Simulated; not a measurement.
**Structural relaxation of GaH10C2SeN2O3F3 (P2_1/c) (88 atoms)**

How does GaH10C2SeN2O3F3 (P2_1/c) (88 atoms) relax, and what do bonds, charges and levels look like afterwards?

Method: Kohn-Sham DFT, PBEsol, PAW (set soft_2), plane waves.

Most raw output is cut from this account.

### Step 1. The structure

The cell holds 88 atoms: 4 Ga, 40 H, 8 C, 4 Se, 8 N, 12 O and 12 F. Cell: a = 9.111 Å, b = 8.038 Å, c = 10.830 Å, α = 90.0°, β = 90.0°, γ = 90.0°. It derives from GaH10C2SeN2O3F3 (P2_1/c), repeated 1×1×1. GaH10C2SeN2O3F3, space group P2_1/c, structure from the Crystallography Open Database, 1 x 1 x 1 conventional cells; every coordinate displaced by a Gaussian of 0.03 Å.

Structure file:

```
Ga H C Se N O F
1.0
     9.11070    0.00000    0.00000
     0.00000    8.03820    0.00000
    -0.00851    0.00000   10.83020
Ga H C Se N O F
4 40 8 4 8 12 12
Direct
  0.31268 0.82924 0.36728
  0.68511 0.33257 0.13627
  0.68786 0.17670 0.63390
  0.31555 0.67128 0.86146
  0.18446 0.21225 0.50022
  0.81177 0.71039 0.00274
  0.81630 0.78774 0.50321
  0.18724 0.28712 0.99779
  0.07836 0.33711 0.55431
  0.92840 0.84394 0.94915
  0.92426 0.65930 0.44401
  0.07486 0.15716 0.05754
  0.27624 0.17801 0.70477
  0.72255 0.68192 0.79760
  0.71951 0.82409 0.29840
  0.27679 0.32647 0.20460
  0.13284 0.26992 0.74881
  0.86672 0.76940 0.75806
  0.86562 0.73109 0.24951
  0.13557 0.22900 0.24846
  0.29112 0.47072 0.48779
  0.71295 0.97156 0.00727
  0.71168 0.52085 0.51607
  0.28237 0.02470 0.99013
  0.37860 0.36731 0.56936
  0.62259 0.87710 0.92608
  0.62445 0.63311 0.42776
  0.37655 0.13251 0.06684
  0.27257 0.48981 0.61993
  0.72477 0.98548 0.87478
  0.72988 0.50148 0.37927
  0.27129 0.00505 0.12538
  0.09573 0.99426 0.75136
  0.90418 0.49129 0.74268
  0.90156 0.00323 0.24480
  0.10004 0.50655 0.25426
  0.12379 0.97926 0.62134
  0.87030 0.48150 0.87481
  0.87219 0.02215 0.37212
  0.12562 0.52513 0.12335
  0.00373 0.06655 0.66084
  0.99765 0.56235 0.84291
  0.00218 0.93109 0.33762
  0.00293 0.43766 0.15897
  0.17003 0.29297 0.56194
  0.82882 0.79309 0.93970
  0.83028 0.70776 0.43704
  0.17495 0.21429 0.06217
  0.17375 0.19826 0.68119
  0.81881 0.70429 0.81572
  0.82039 0.79507 0.31611
  0.17679 0.30155 0.18573
  0.55419 0.12139 0.36420
  0.45043 0.62728 0.13034
  0.45428 0.87755 0.63638
  0.55056 0.37354 0.86217
  0.28724 0.42368 0.56304
  0.71186 0.92155 0.94058
  0.70515 0.58018 0.44000
  0.29033 0.08205 0.06501
  0.08946 0.04521 0.68852
  0.90834 0.54434 0.82089
  0.90563 0.95818 0.32510
  0.09047 0.45609 0.17847
  0.52720 0.27980 0.25602
  0.47096 0.77685 0.24752
  0.46809 0.72148 0.74712
  0.53549 0.21747 0.75137
  0.55394 0.23987 0.49741
  0.44534 0.73942 0.00369
  0.45217 0.75898 0.50529
  0.54965 0.26241 0.99946
  0.37272 0.06274 0.36953
  0.62335 0.56391 0.12529
  0.62288 0.94284 0.62990
  0.37014 0.43524 0.87042
  0.15664 0.88092 0.47900
  0.83710 0.38582 0.02930
  0.84690 0.11612 0.52229
  0.15579 0.61866 0.97606
  0.23985 0.60081 0.35534
  0.75009 0.09746 0.14393
  0.74916 0.40113 0.64043
  0.24470 0.89299 0.86068
  0.17570 0.86514 0.23732
  0.81670 0.37028 0.26002
  0.81826 0.12514 0.76671
  0.17947 0.63435 0.73279
```

Limits known from the start: The functional has no dispersion term, which matters for the binding between molecules or layers. Only the Γ point is sampled, in a cell whose shortest periodic width is 8 Å.

### Step 2. Single point at the start

The forces at the start show how far the geometry lies from a minimum of this functional.

input.yaml

```yaml
crystal:
  lattice:
    - [9.1107, 0.0, 0.0]
    - [0.0, 8.0382, 0.0]
    - [-0.00851, 0.0, 10.8302]
  atoms:
    - { symbol: Ga, position: [0.31268, 0.82924, 0.36728] }
    - { symbol: Ga, position: [0.68511, 0.33257, 0.13627] }
    - { symbol: Ga, position: [0.68786, 0.1767, 0.6339] }
    - { symbol: Ga, position: [0.31555, 0.67128, 0.86146] }
    [... 78 atom lines left out ...]
    - { symbol: F, position: [0.74916, 0.40113, 0.64043] }
    - { symbol: F, position: [0.2447, 0.89299, 0.86068] }
    - { symbol: F, position: [0.1757, 0.86514, 0.23732] }
    - { symbol: F, position: [0.8167, 0.37028, 0.26002] }
    - { symbol: F, position: [0.81826, 0.12514, 0.76671] }
    - { symbol: F, position: [0.17947, 0.63435, 0.73279] }
kpoints:
  mp_grid: { grid: [1, 1, 1] }
hamiltonian:
  xc: pbesol
scf:
  occupations: { method: gaussian, width: 0.025 }
output:
  forces: true
  stress: true
  populations: true
  dos:
    method: { smearing: { sigma: 0.08 } }
    de: 0.1
    projected: { site_lists: { C: [C], F: [F], Ga: [Ga], H: [H], "N": ["N"] } }
  eigenvalues: true
```

Command:

```
$ dft run input.yaml --threads 4 --pin off --max-ram 8192MiB --backend cpu --events-out ev --progress --plain --runs-dir out
```

It took 6.1 s on 4 threads of Intel Xeon 6975P-C (Granite Rapids), shared host; peak memory 1.1 GiB; 16 s of CPU time.

Read from the output:

```
free energy                                      : -58622.7163 eV
free energy per atom                             : -666.1672 eV/atom
SCF cycles                                       : 11
pressure                                         : 21.74 GPa
r.m.s. force component                           : 4.861 eV/Å
longest force                                    : 22.69 eV/Å
Fermi energy                                     : 4.615 eV
gap (highest filled to lowest empty level) : 4.706 eV
spilling of the projection                       : 0.009384
```

The r.m.s. force component of 4.9 eV/Å and the pressure of 22 GPa set the starting point.

Length of the force by element:

| element | coordination | atoms | mean length of the force (eV/Å) | spread | least | most |
| --- | --- | --- | --- | --- | --- | --- |
| C | all | 8 | 7.61 | 2.45 | 2.82 | 11.0 |
| F | all | 12 | 0.581 | 0.369 | 0.125 | 1.53 |
| Ga | all | 4 | 0.965 | 0.227 | 0.763 | 1.32 |
| H | all | 40 | 8.95 | 4.51 | 3.18 | 22.7 |
| N | all | 8 | 13.9 | 3.63 | 8.22 | 20.5 |
| O | all | 12 | 1.08 | 0.844 | 0.224 | 2.86 |
| Se | all | 4 | 2.21 | 1.04 | 0.765 | 3.30 |

### Step 3. Relaxation

The atoms are relaxed in the fixed cell, aiming at the force tolerance of the input.

input.yaml, the sections that differ from step 2:

```yaml
output:
  forces: true
relax:
  f_tol: 0.05
  max_steps: 200
# crystal, kpoints, hamiltonian, scf: as in step 2
```

Wall time 26 s (4 threads); peak memory 1.1 GiB.

Step by step:

| step | energy less that of the first step (eV) | largest force component (eV/Å) |
| --- | --- | --- |
| 1 | 0.0000 | 17.8650 |
| 2 | -25.2324 | 2.6155 |
| 3 | -27.3400 | 0.9676 |
| 4 | -27.7549 | 0.3623 |
| 5 | -27.8715 | 0.3471 |
| 6 | -27.9162 | 0.1791 |
| 7 | -27.9445 | 0.0442 |
| 8 | -27.9445 | 0.0442 |

The atoms that moved most (Å):

| atom | dx | dy | dz | length |
| --- | --- | --- | --- | --- |
| H39 | 0.148 | 0.008 | 0.377 | 0.405 |
| H34 | -0.342 | -0.167 | 0.100 | 0.394 |
| H44 | -0.214 | -0.045 | 0.324 | 0.391 |
| H42 | 0.198 | 0.041 | -0.335 | 0.391 |
| H35 | -0.320 | 0.212 | 0.074 | 0.391 |
| H38 | 0.155 | -0.039 | 0.352 | 0.386 |
| H33 | 0.331 | -0.187 | -0.030 | 0.382 |
| H41 | -0.221 | 0.010 | 0.293 | 0.367 |

The relaxation changed the energy by -318 meV/atom, and atoms moved by 0.21 Å r.m.s., 0.41 Å at most.

### Step 4. Distances and neighbours after relaxation

Bonds before and after, by the cutoffs listed below:

| pair | bonds before | bonds after | mean before (Å) | mean after (Å) | spread before (Å) | spread after (Å) |
| --- | --- | --- | --- | --- | --- | --- |
| H-C | 16 | 16 | 0.961 | 1.102 | 0.032 | 0.001 |
| H-N | 24 | 24 | 0.888 | 1.054 | 0.050 | 0.004 |
| F-Ga | 12 | 12 | 1.911 | 1.923 | 0.044 | 0.016 |
| O-Ga | 12 | 12 | 1.973 | 1.973 | 0.038 | 0.004 |
| O-Se | 12 | 12 | 1.710 | 1.719 | 0.042 | 0.009 |
| C-C | 4 | 4 | 1.506 | 1.513 | 0.013 | 0.000 |
| C-N | 8 | 8 | 1.498 | 1.475 | 0.027 | 0.001 |

Density 2.64 g/cm³, 9.013 Å³ an atom.

Pair distribution functions g(r), in bins of 0.2 Å:

| r (Å) | total | H-H | H-F | H-O | H-C | H-N | H-Ga |
| --- | --- | --- | --- | --- | --- | --- | --- |
| 1.00 | 1.71 | 0.00 | 0.00 | 0.00 | 0.00 | 20.65 | 0.00 |
| 1.20 | 1.03 | 0.00 | 0.00 | 0.00 | 12.45 | 0.00 | 0.00 |
| 1.40 | 0.30 | 0.00 | 0.00 | 0.00 | 0.00 | 0.00 | 0.00 |
| 1.60 | 0.99 | 1.69 | 4.05 | 0.00 | 0.00 | 0.00 | 0.00 |
| 1.80 | 1.07 | 2.59 | 0.89 | 0.79 | 0.00 | 0.00 | 0.00 |
| 2.00 | 0.94 | 0.00 | 0.00 | 0.00 | 4.17 | 0.92 | 0.00 |
| 2.20 | 0.86 | 0.32 | 0.52 | 1.04 | 4.64 | 2.62 | 0.00 |
| 2.40 | 0.62 | 2.46 | 0.00 | 0.00 | 0.00 | 0.00 | 0.00 |
| 2.60 | 1.19 | 1.21 | 1.11 | 0.40 | 1.19 | 1.15 | 0.00 |
| 2.80 | 0.88 | 0.85 | 0.66 | 0.66 | 1.01 | 1.00 | 0.95 |
| 3.00 | 1.02 | 1.52 | 1.28 | 1.50 | 0.00 | 0.42 | 1.81 |
| 3.20 | 1.10 | 1.56 | 2.19 | 1.01 | 0.00 | 0.00 | 1.52 |
| 3.40 | 0.97 | 0.73 | 1.60 | 0.67 | 1.41 | 0.33 | 1.41 |
| 3.60 | 1.04 | 0.73 | 1.23 | 1.62 | 1.18 | 1.20 | 0.60 |
| 3.80 | 0.95 | 0.54 | 1.29 | 1.10 | 1.08 | 1.20 | 1.09 |
| 4.00 | 0.78 | 0.39 | 0.82 | 0.33 | 0.61 | 2.29 | 0.51 |
| 4.20 | 1.10 | 1.26 | 0.46 | 1.04 | 0.56 | 0.74 | 1.75 |
| 4.40 | 0.83 | 0.82 | 0.68 | 0.55 | 0.65 | 0.46 | 1.22 |
| 4.60 | 1.16 | 1.04 | 1.06 | 1.85 | 0.51 | 0.84 | 1.88 |
| 4.80 | 1.05 | 0.72 | 1.09 | 1.37 | 1.19 | 0.90 | 1.03 |
| 5.00 | 0.97 | 1.27 | 1.02 | 1.02 | 0.47 | 0.55 | 1.89 |
| 5.20 | 0.90 | 0.47 | 1.00 | 1.18 | 0.73 | 1.57 | 0.58 |
| 5.40 | 1.21 | 1.14 | 1.90 | 1.18 | 1.37 | 0.74 | 1.62 |
| 5.60 | 1.04 | 1.50 | 1.18 | 0.67 | 0.76 | 1.06 | 0.51 |
| 5.80 | 1.20 | 1.15 | 1.37 | 1.25 | 1.64 | 0.68 | 0.71 |
| 6.00 | 0.92 | 0.68 | 0.71 | 0.81 | 0.45 | 0.99 | 1.98 |
| 6.20 | 0.92 | 0.93 | 0.72 | 0.64 | 1.33 | 1.43 | 0.61 |
| 6.40 | 0.97 | 1.07 | 1.36 | 1.32 | 0.79 | 1.28 | 0.38 |

Bonds by pair of elements; cutoffs follow the first minimum of g(r), held within bounds set by covalent radii, and pairs that aren't listed don't count as bonded:

| pair A-B | cutoff (Å) | bonds | mean length (Å) | spread (Å) | shortest (Å) | B about A | A about B |
| --- | --- | --- | --- | --- | --- | --- | --- |
| H-C | 1.39 | 16 | 1.10 | 0.001 | 1.10 | 0.4 | 2 |
| H-N | 1.32 | 24 | 1.05 | 0.004 | 1.05 | 0.6 | 3 |
| F-Ga | 2.33 | 12 | 1.92 | 0.016 | 1.90 | 1 | 3 |
| O-Ga | 2.38 | 12 | 1.97 | 0.004 | 1.97 | 1 | 3 |
| O-Se | 2.12 | 12 | 1.72 | 0.009 | 1.71 | 1 | 3 |
| C-C | 1.93 | 4 | 1.51 | 0 | 1.51 | 1 | 1 |
| C-N | 1.88 | 8 | 1.48 | 0.001 | 1.47 | 1 | 1 |

How many atoms have how many bonded neighbours:

| element | mean | 1 | 2 | 3 | 4 | 6 |
| --- | --- | --- | --- | --- | --- | --- |
| C | 4 | 0 | 0 | 0 | 8 | 0 |
| F | 1 | 12 | 0 | 0 | 0 | 0 |
| Ga | 6 | 0 | 0 | 0 | 0 | 4 |
| H | 1 | 40 | 0 | 0 | 0 | 0 |
| N | 4 | 0 | 0 | 0 | 8 | 0 |
| O | 2 | 0 | 12 | 0 | 0 | 0 |
| Se | 3 | 0 | 0 | 4 | 0 | 0 |

Bond angles, per cent of each kind in bins of 5°:

| angle (°) | F-Ga-O | C-N-H | H-N-H | H-C-N | C-C-H |
| --- | --- | --- | --- | --- | --- |
| 85–90 | 22.2 | 0.0 | 0.0 | 0.0 | 0.0 |
| 90–95 | 44.4 | 0.0 | 0.0 | 0.0 | 0.0 |
| 95–100 | 0.0 | 0.0 | 0.0 | 0.0 | 0.0 |
| 100–105 | 0.0 | 0.0 | 0.0 | 0.0 | 0.0 |
| 105–110 | 0.0 | 50.0 | 66.7 | 100.0 | 50.0 |
| 110–115 | 0.0 | 50.0 | 33.3 | 0.0 | 50.0 |
| 115–120 | 0.0 | 0.0 | 0.0 | 0.0 | 0.0 |
| 120–125 | 0.0 | 0.0 | 0.0 | 0.0 | 0.0 |
| 125–130 | 0.0 | 0.0 | 0.0 | 0.0 | 0.0 |
| 130–135 | 0.0 | 0.0 | 0.0 | 0.0 | 0.0 |
| 135–140 | 0.0 | 0.0 | 0.0 | 0.0 | 0.0 |
| 140–145 | 0.0 | 0.0 | 0.0 | 0.0 | 0.0 |
| 145–150 | 0.0 | 0.0 | 0.0 | 0.0 | 0.0 |
| 150–155 | 0.0 | 0.0 | 0.0 | 0.0 | 0.0 |
| 155–160 | 0.0 | 0.0 | 0.0 | 0.0 | 0.0 |
| 160–165 | 0.0 | 0.0 | 0.0 | 0.0 | 0.0 |
| 165–170 | 0.0 | 0.0 | 0.0 | 0.0 | 0.0 |
| 170–175 | 11.1 | 0.0 | 0.0 | 0.0 | 0.0 |
| 175–180 | 22.2 | 0.0 | 0.0 | 0.0 | 0.0 |

Bond angles (no mean is given where the spread exceeds 20°):

| angle | count | mean (°) | spread (°) |
| --- | --- | --- | --- |
| F-Ga-O | 36 | - | - |
| C-N-H | 24 | 110 | 1.5 |
| H-N-H | 24 | 109 | 2.3 |
| H-C-N | 16 | 109 | 0.8 |
| C-C-H | 16 | 111 | 0.9 |

Rings of the network by King's shortest-path rule, up to 12 atoms, one path for each pair of neighbours; H, halogens, alkali and alkaline-earth atoms are left out, and the last column divides by all other atoms, bonded or not:

| ring size (atoms) | rings | per network atom |
| --- | --- | --- |
| 8 | 2 | 0.056 |

By these cutoffs all C atoms have 4, all F atoms have 1, all Ga atoms have 6 and all H atoms have 1 bonded neighbour. All rings counted have 8 atoms.

(Part 1 of 2 ends here.)

[Logs are printed without paths, hosts, clocks, repeated set-up lines and the standing remarks that a program may print on its own settings, such as how far it seeks lower states.]

[Hosts, paths, dates, database ids (printed as entryN), source tags and the programs' standing remarks are cut or masked in the printed files.]
